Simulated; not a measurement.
## Ge (Fd-3m, 2 atoms in the cell): in-plane stress against strain, fitted and tested on a withheld row

System: Ge (Fd-3m, 2 atoms in the cell), 2 Ge in the cell. From the study “Ge (Fd-3m, 2 atoms in the cell): modes against biaxial strain in the (001) plane”.

Method: DFT PBEsol, scalar-relativistic, plane waves, PAW; PAW set soft_1. Settings shared by all rows: cutoff 420 eV, Gaussian occupations. At strain (%) -4, 2, 3 and 4 the gap on the mesh is under 0.05 eV, where mesh and smearing no longer suit, so these members are left out. The PAW files were made for PBE; the program adapts parts of them to the functional of the run, but their partial waves stay those of PBE, an approximation that was not tested in this session. Only the zone centre was solved, so an instability at another wavevector cannot show here. The k mesh is shifted off Γ, so the gap on the mesh misses a band edge that lies there.

Stress is positive in compression; energies are extrapolated to zero smearing, and E0 is that at rest; members with a gap under 0.05 eV are left out; the edges not held and the atoms are relaxed in each cell; all runs use 12×12×12 k points and Gaussian smearing of 0.015 eV.

Computed values, one withheld:

```tsv
strain (%)	in-plane stress (GPa)
-3	4.265
-2	2.733
-1	?
0	-0.001
1	-1.211
```

Q: What in-plane stress should the row at strain = -1 % hold? Fit a suitable law to the other rows.

**Law.** Hooke's law makes the stress proportional to the strain at first, and higher-order elasticity bends the line, so a parabola is fitted; stress is positive in compression. In symbols, σ = c0 + c1 x + c2 x², x in %, with in-plane stress in GPa.

**Fit.** Least squares on 4 rows gives c0 = -0.0026, c1 = -1.26127 and c2 = 0.053667.

```tsv
strain (%)	computed	fit	computed − fit
-3	4.265	4.2642	0.0008
-2	2.733	2.7346	-0.0016
0	-0.001	-0.0026	0.0016
1	-1.211	-1.2102	-0.0008
```

The slope at zero strain gives a biaxial modulus of −100 c1 = 126 GPa in the (001) plane.

**Prediction.** At strain = -1 % the law predicts 1.3123 GPa. The computed value is 1.313 GPa, within one unit of its last digit of the prediction. The row lies between fitted rows, so this is an interpolation.

Measured cost of this study's runs, whether or not they are used above (PBEsol, Ge, 2 atoms, cutoff 420 eV), all on 4 threads of Arm Neoverse V2, shared host:

| run | k-mesh | runs | wall time |
| --- | --- | --- | --- |
| cell relaxation | 14×14×14 | 1 | 4.3 s |
| cell relaxation | 12×12×12 | 5 | 6.1 to 19 s each |
| DFPT phonons | 12×12×12 | 5 | 18 to 48 s each |

[Logs are printed without paths, hosts, clocks, repeated set-up lines and the standing remarks that a program may print on its own settings, such as how far it seeks lower states.]

[Hosts, paths, dates, database ids (printed as entryN), source tags and the programs' standing remarks are cut or masked in the printed files.]
